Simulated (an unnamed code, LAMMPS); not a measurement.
# A frame of liquid Na(Br,F) from 1100 K (72 atoms): geometry optimisation

How does a frame of liquid Na(Br,F) from 1100 K (72 atoms) relax, and what do bonds, charges and levels look like afterwards?

Program: the unnamed code. Level of theory: Kohn-Sham DFT, PBE, PAW (set soft_2), plane waves. Results are calculated unless marked as measured.

## Step 1: Starting point

The cell holds 72 atoms: 36 Na, 18 Br and 18 F. Cell: a = 12.480 Å, b = 12.480 Å, c = 12.480 Å, α = 90.0°, β = 90.0°, γ = 90.0°. 72 atoms (36 Na, 18 Br, 18 F) placed at random at 2.23 g/cm³, melted at 1800 K for 10 ps at fixed volume with the Lennard-Jones and Coulomb ion parameters for SPC/E (Joung and Cheatham, J. Phys. Chem. B 112, 9020 (2008)), full charges. Snapshot at the end of a hold of 20 ps at 1100 K and fixed volume.

Before any run, some limits are plain. The starting topology of bonds comes from the classical model. The ion parameters were fitted for water, not for melts, so the starting structure of this cell may lie well off the real melt's. The Brillouin zone is sampled at Γ only, in a cell whose shortest periodic width is 12 Å.

## Step 2: Making the structure

A classical potential supplies the starting structure, since it reaches far longer times than DFT.

This step: classical MD, Lennard-Jones and Coulomb ion parameters for SPC/E (Joung and Cheatham, J. Phys. Chem. B 112, 9020 (2008)), full charges (LAMMPS 22 Jul 2025 - Update 4).

The input, in.lmp:

```
# melt-quench of Na36Br18F18
units metal
atom_style charge
boundary p p p
region box block 0 12.4798 0 12.4798 0 12.4798
create_box 3 box
mass 1 22.9898   # Na
mass 2 79.9040   # Br
mass 3 18.9984   # F
create_atoms 1 random 36 114892 NULL overlap 2.16 maxtry 2000
create_atoms 2 random 18 114899 NULL overlap 2.16 maxtry 2000
create_atoms 3 random 18 114906 NULL overlap 2.16 maxtry 2000
pair_style lj/cut/coul/long 9.0
pair_modify mix arithmetic tail yes
pair_coeff 1 1 0.015292 2.1595   # Na
pair_coeff 2 2 0.001169 4.9017   # Br
pair_coeff 3 3 0.000321 4.0215   # F
set type 1 charge 1
set type 2 charge -1
set type 3 charge -1
kspace_style pppm 1.0e-4
neigh_modify delay 0 every 1 check yes
thermo_style custom step time temp pe press density
thermo_modify norm yes
timestep 0.002
thermo 100
min_style cg
minimize 1e-4 1e-4 200 2000
reset_timestep 0
velocity all create 1800 114893 mom yes dist gaussian
fix lim all nve/limit 0.05
fix lan all langevin 1800 1800 0.2 114894 zero yes
thermo 500
run 1000 post no
# [... 10 lines left out ...]
compute msd all msd com yes
thermo 2500
fix md all nvt temp 1100 1100 0.2
run 10000 post no
print "== T1100: mean square displacement over the hold $(c_msd[4]:%.2f) A^2"
unfix md
uncompute msd
write_dump all custom T1100.dump id type xs ys zs modify sort id
```

The run is started by

```sh
> lmp -in in.lmp -log none -nocite
```

Numbers of over 12 decimals in the logs are rounded to 6 here.

The program printed:

```text
LAMMPS (22 Jul 2025 - Update 4)
Created orthogonal box = (0 0 0) to (12.4798 12.4798 12.4798)
Created 36 atoms
Created 18 atoms
Created 18 atoms
PPPM initialization ...
  G vector (1/distance) = 0.31396793
  grid = 9 9 9
  estimated relative force accuracy = 6.1813219e-05
   Step          Time           Temp          PotEng         Press         Density
         0   0              0              2.4107305      986520.02      2.2279894
        96   0.192          0             -4.1785091     -5171.5403      2.2279894
Minimization stats:
  Stopping criterion = energy tolerance
[... 18 lines left out ...]
   Step          Time           Temp          PotEng         Press         Density
[... 5 lines left out ...]
   Step          Time           Temp          PotEng         Press         Density
[... 2 lines left out ...]
     12500   25             1269.1538     -4.0498283      12107.305      2.2279894
     15000   30             1049.7824     -4.0454453     -392.2639       2.2279894
     17500   35             1062.1436     -4.0618015      4453.0176      2.2279894
     18500   37             1257.5372     -4.0635901     -343.30797      2.2279894
== T1100: mean square displacement over the hold 15.06 A^2
```

## Step 3: Single point at the start

A single point comes first, to see the forces before anything moves.

The input, input.yaml:

```yaml
crystal:
  lattice:
    - [12.4798, 0.0, 0.0]
    - [0.0, 12.4798, 0.0]
    - [0.0, 0.0, 12.4798]
  atoms:
    - { symbol: Na, position: [0.17119, 0.11964, 0.5446] }
    - { symbol: Na, position: [0.80324, 0.87709, 0.8824] }
    - { symbol: Na, position: [0.92826, 0.49076, 0.4934] }
    - { symbol: Na, position: [0.58757, 0.16472, 0.46] }
    - { symbol: Na, position: [0.02573, 0.32754, 0.74231] }
    - { symbol: Na, position: [0.54346, 0.47746, 0.57646] }
    - { symbol: Na, position: [0.34312, 0.59796, 0.72947] }
    - { symbol: Na, position: [0.36774, 0.11298, 0.08047] }
    - { symbol: Na, position: [0.42725, 0.71974, 0.00251] }
    - { symbol: Na, position: [0.8821, 0.33928, 0.13759] }
    - { symbol: Na, position: [0.91764, 0.16829, 0.91367] }
    - { symbol: Na, position: [0.94923, 0.97569, 0.68008] }
    - { symbol: Na, position: [0.13585, 0.78179, 0.6177] }
    - { symbol: Na, position: [0.06014, 0.1054, 0.27575] }
    - { symbol: Na, position: [0.13467, 0.27136, 0.08183] }
    - { symbol: Na, position: [0.23295, 0.38201, 0.59244] }
    - { symbol: Na, position: [0.1673, 0.91571, 0.99281] }
    - { symbol: Na, position: [0.16749, 0.03305, 0.77164] }
    - { symbol: Na, position: [0.70575, 0.61824, 0.21244] }
    - { symbol: Na, position: [0.81359, 0.46118, 0.8674] }
    - { symbol: Na, position: [0.72388, 0.68503, 0.7396] }
    - { symbol: Na, position: [0.56885, 0.33255, 0.78158] }
    - { symbol: Na, position: [0.69997, 0.8845, 0.49703] }
    - { symbol: Na, position: [0.35505, 0.06606, 0.33275] }
    - { symbol: Na, position: [0.97084, 0.69859, 0.10926] }
    - { symbol: Na, position: [0.50556, 0.89847, 0.6858] }
    - { symbol: Na, position: [0.03382, 0.50842, 0.87094] }
    - { symbol: Na, position: [0.59728, 0.38837, 0.17453] }
    - { symbol: Na, position: [0.61192, 0.98804, 0.06141] }
    - { symbol: Na, position: [0.70406, 0.08496, 0.75001] }
    - { symbol: Na, position: [0.8564, 0.25101, 0.54693] }
    - { symbol: Na, position: [0.28293, 0.3056, 0.84599] }
    - { symbol: Na, position: [0.9027, 0.98822, 0.10497] }
    - { symbol: Na, position: [0.27638, 0.45014, 0.26458] }
    - { symbol: Na, position: [0.4166, 0.73221, 0.34976] }
    - { symbol: Na, position: [0.03847, 0.88145, 0.37787] }
    - { symbol: Br, position: [0.90868, 0.72038, 0.58492] }
    - { symbol: Br, position: [0.06214, 0.31465, 0.45887] }
    - { symbol: Br, position: [0.59192, 0.13572, 0.23166] }
    - { symbol: Br, position: [0.2255, 0.61013, 0.44721] }
    - { symbol: Br, position: [0.45257, 0.56858, 0.16692] }
    - { symbol: Br, position: [0.4779, 0.09209, 0.82771] }
    - { symbol: Br, position: [0.58623, 0.81929, 0.90488] }
    - { symbol: Br, position: [0.35821, 0.89486, 0.13632] }
    - { symbol: Br, position: [0.2627, 0.78756, 0.80914] }
    - { symbol: Br, position: [0.45892, 0.31261, 0.99987] }
    - { symbol: Br, position: [0.87987, 0.02512, 0.43824] }
    - { symbol: Br, position: [0.10374, 0.5167, 0.12151] }
    - { symbol: Br, position: [0.39673, 0.31796, 0.4397] }
    - { symbol: Br, position: [0.49161, 0.95832, 0.45384] }
    - { symbol: Br, position: [0.91539, 0.68291, 0.88331] }
    - { symbol: Br, position: [0.7465, 0.84333, 0.19141] }
    - { symbol: Br, position: [0.71985, 0.43555, 0.35744] }
    - { symbol: Br, position: [0.55075, 0.70267, 0.54825] }
    - { symbol: F, position: [0.76905, 0.46953, 0.05321] }
    - { symbol: F, position: [0.71906, 0.90572, 0.68417] }
    - { symbol: F, position: [0.04701, 0.86261, 0.14605] }
    - { symbol: F, position: [0.75463, 0.06476, 0.93796] }
    - { symbol: F, position: [0.97819, 0.97762, 0.86201] }
    - { symbol: F, position: [0.18531, 0.46496, 0.7607] }
    - { symbol: F, position: [0.16086, 0.16584, 0.91629] }
    - { symbol: F, position: [0.91626, 0.44856, 0.67349] }
    - { symbol: F, position: [0.92404, 0.18018, 0.71562] }
    - { symbol: F, position: [0.43111, 0.40938, 0.70216] }
    - { symbol: F, position: [0.98146, 0.17125, 0.12487] }
    - { symbol: F, position: [0.24279, 0.17293, 0.19166] }
    - { symbol: F, position: [0.6545, 0.50022, 0.75393] }
    - { symbol: F, position: [0.10327, 0.95915, 0.59272] }
    - { symbol: F, position: [0.20905, 0.21118, 0.69227] }
    - { symbol: F, position: [0.68291, 0.21753, 0.60132] }
    - { symbol: F, position: [0.96098, 0.35638, 0.9356] }
    - { symbol: F, position: [0.17509, 0.02071, 0.38784] }
kpoints:
  mp_grid: { grid: [1, 1, 1] }
hamiltonian:
  xc: pbe
scf:
  occupations: { method: gaussian, width: 0.025 }
output:
  forces: true
  stress: true
  populations: true
  dos:
    method: { smearing: { sigma: 0.08 } }
    de: 0.1
    projected: { site_lists: { Br: [Br], F: [F], Na: [Na] } }
  eigenvalues: true
```

The run is started by

```sh
> dft run input.yaml --threads 4 --pin off --max-ram 8192MiB --backend cpu --events-out ev --progress --plain --runs-dir out
```

The program printed:

```text
Engine: dft, aarch64-unknown-linux-gnu
Pseudopotentials: kind: paw
Pseudopotential: Na, paw, valence charge 9, recommended cutoff 420 eV (normal), Na.paw
Pseudopotential: Br, paw, valence charge 7, recommended cutoff 420 eV (normal), Br.paw
Pseudopotential: F, paw, valence charge 7, recommended cutoff 420 eV (normal), F.paw
[... 5 lines on functional and potentials left out ...]
Crystal: 72 atoms, lattice volume = 1943.672 Å³
Basis set: ecut = 420 eV, 37993 PW (Γ), exchange–correlation on 180×180×180 points (8 copies of the dense FFT grid, shifted against one another)
Bands: 360, of which v1, the nominal top of the filled ones, is band 288 counted from 1 (287 counted from 0)
Symmetry: 1 space group operations
Space group: P1 (ITA 1), of the structure as read, at distance tolerance 1.2e-4 Å
k-points: 1
[... 7 lines on functional and potentials left out ...]
Initial density: superposition of atomic densities (neutral atoms: chi_scale 0, normalization atom), corrected by the library's trained network
Initial wavefunctions: pseudopotential atomic-orbital guess
Functional: x = pbe(κ = 0.804, μ = 0.219515), c = pbe(β = 0.066725)
SCF iter   1: F=—  HF=-118247.523197 eV  |F-HF|=—  |Δ(HF+E_count)|=         —  Δρ=9.06e-4  dr2=2.87e-2  ethr=1.77e-3  ⟨swp⟩=6.0  Hψ=1412  notcnv=0  defer=48
preconditioner: auto → Resta (q_TF=auto, 2.228 Å⁻¹)  ε∞=2.9  [insulator: Δε(μ)=2.537 eV  Ē_g=9.813 eV  σ=0.025 eV  W_gap=1.00  n_scr=364 (ndim 8)  ℏωp=13.4 eV  f_vac=0.243  D(μ)=0.00/eV (n_scr^D=0)  ε∞_Penn≈2.9]
SCF iter   2: F=—  HF=-118247.504505 eV  |F-HF|=—  |Δ(HF+E_count)|=   1.87e-2  Δρ=5.06e-4  dr2=8.06e-3  ethr=4.98e-6  ⟨swp⟩=2.0  Hψ=709  notcnv=0  defer=65
SCF iter   3: F=—  HF=-118247.505486 eV  |F-HF|=—  |Δ(HF+E_count)|=   9.81e-4  Δρ=2.64e-4  dr2=2.65e-3  ethr=1.40e-6  ⟨swp⟩=2.0  Hψ=444  notcnv=0  defer=65
SCF iter   4: F=—  HF=-118247.505906 eV  |F-HF|=—  |Δ(HF+E_count)|=   4.20e-4  Δρ=1.16e-4  dr2=3.08e-4  ethr=4.61e-7  ⟨swp⟩=2.0  Hψ=443  notcnv=0  defer=65
SCF iter   5: F=—  HF=-118247.506015 eV  |F-HF|=—  |Δ(HF+E_count)|=   1.09e-4  Δρ=6.19e-5  dr2=7.12e-5  ethr=5.34e-8  ⟨swp⟩=2.0  Hψ=579  notcnv=0  defer=65
SCF iter   6: F=—  HF=-118247.508610 eV  |F-HF|=—  |Δ(HF+E_count)|=   2.60e-3  Δρ=1.83e-5  dr2=6.37e-6  ethr=1.24e-8  ⟨swp⟩=2.0  Hψ=620  notcnv=0  defer=65
SCF iter   7: F=—  HF=-118247.508618 eV  |F-HF|=—  |Δ(HF+E_count)|=   7.35e-6  Δρ=1.98e-5  dr2=4.97e-6  ethr=1.11e-9  ⟨swp⟩=2.0  Hψ=535  notcnv=0  defer=65
SCF iter   8: F=—  HF=-118247.508617 eV  |F-HF|=—  |Δ(HF+E_count)|=   4.64e-7  Δρ=2.67e-6  dr2=1.43e-7  ethr=8.63e-10  ⟨swp⟩=2.0  Hψ=436  notcnv=0  defer=65
SCF iter   9: F=-118247.508617 eV  HF=-118247.508617 eV  |F-HF|=9.12e-9  |Δ(HF+E_count)|=   2.47e-7  Δρ=1.24e-6  dr2=2.58e-8  ethr=1.74e-11  ⟨swp⟩=15.0  Hψ=2018  notcnv=0
SCF 1 converged in 9 iterations: F = -118247.508617 eV  dr2 = 2.58e-8
  greatest PAW one-centre occupation: 0.999 electrons in one spin orbital (limit 2), on the Na atom at site 0 (counted from 0), in its partial waves of l = 0
SCF converged after 9 iterations
Free energy (F): -118247.508617 eV
Harris-Foulkes:  -118247.508617 eV  (|F-HF|=9.12e-9)
Internal energy: -118247.508617 eV  (E = F + TS)
E sigma→0 (E₀):  -118247.508617 eV
Fermi energy:    1.837550 eV
--- Per-component energies (eV) ---
  E_band       = -9791.722364
  E_kinetic    = 10460.582948
  E_local      = -77947.168507  (includes V_loc(G=0)·N_el)
  E_nonlocal   = 6721.812334
  E_hartree    = 29664.621785
  E_xc         = -7620.589513
  E_vxc        = -5531.656483  (∫ρ·V_xc dr)
  E_paw        = -53515.449889  (= ΣΔE_a)
  E_vpaw       = -2824.565938  (= ΣTr[D̂ρ^β])
  E_aug_tail   = 0.035664  (compensation charges beyond the density's cutoff)
  E_ewald      = -26011.353439
  E_smearing   = -0.000000  (= −TS)
  E_closure    = 0.000000  (closes the sum)
  Σ components = -118247.508617   (vs F -118247.508617, Δ=0.00e0)
--- Forces (eV/Å), atoms counted from 1 ---
  atom   1  Na    -0.09863157    -0.13733280    -0.34815298
  atom   2  Na     0.12530691     0.71197077    -0.17938135
  atom   3  Na    -0.08807179     0.42147267     0.61964831
  atom   4  Na     0.06891863     0.39211337     0.17247832
  atom   5  Na     0.16591083    -0.49172631    -0.21984197
  atom   6  Na     0.13077296    -0.35546774     0.27929708
  atom   7  Na    -0.01360985    -1.01549554    -0.18142735
  atom   8  Na     0.01044486     0.54898407    -0.17127085
  atom   9  Na    -0.25768894    -0.03186759     0.21397338
  atom  10  Na    -0.03478377     0.28282251    -0.49177484
  atom  11  Na     0.33416841    -0.25321844    -0.30483029
  atom  12  Na    -0.34837979     0.26121357    -0.16780307
  atom  13  Na    -0.22344552    -0.01337323    -0.20104928
  atom  14  Na     0.64473932     0.34564361     0.12284578
[...]
atom  71  F     -0.15287975    -0.14226607    -0.39485007
  atom  72  F     -0.05678474     0.03767527    -0.32643132
  max |Σ_I F_I| component: 3.22e-5 eV/Å
--- Stress (GPa, compression-positive) ---
       -1.503717      -0.279912       0.067061
       -0.279912      -1.768420      -0.040919
        0.067061      -0.040919      -2.143528
  P = ⅓ Tr σ = -1.8052 GPa (-18.052 kbar)
--- Band table (eV) ---
  k-point 0: bands = ["-51.0645", "-51.0552", "-50.9333", "-50.8611", [... 344 levels ...], "8.3516", "8.3799", "8.4420", "8.4714", "8.4855", "8.6302", "8.6541", "8.6669", "8.6910", "8.7459", "8.7632", "8.8702"]
--- Löwdin populations: 72 sites ---
  site symbol       q [e]
     0     Na      8.2178
     1     Na      8.2744
     2     Na      8.2753
[...]
71      F      7.7688
  spilling = 0.003032 (of n_electrons = 576.000000)
```

Run time: 27 s. Hardware: 4 threads of Arm Neoverse V1, shared host; peak memory 2.2 GiB.

The run gave:

| Quantity | Value |
| --- | --- |
| free energy | -118247.5086 eV |
| free energy per atom | -1642.3265 eV/atom |
| SCF cycles | 9 |
| pressure | -1.805 GPa |
| r.m.s. force component | 0.3016 eV/Å |
| longest force | 1.074 eV/Å |
| Fermi energy | 1.838 eV |
| gap (highest filled to lowest empty level) | 2.514 eV |
| spilling of the projection | 0.003032 |

The r.m.s. force component of 0.30 eV/Å and the pressure of -1.8 GPa set the starting point.

Length of the force by element:

```csv
element,coordination,atoms,mean length of the force (eV/Å),spread,least,most
Br,all,18,0.389,0.111,0.0829,0.560
F,all,18,0.427,0.201,0.173,1.000
Na,all,36,0.551,0.221,0.126,1.07
```

(Continued in part 2 of 3.)

[Logs are printed without paths, hosts, clocks, repeated set-up lines and the standing remarks that a program may print on its own settings, such as how far it seeks lower states.]

[Hosts, paths, dates, database ids (printed as entryN), source tags and the programs' standing remarks are cut or masked in the printed files.]
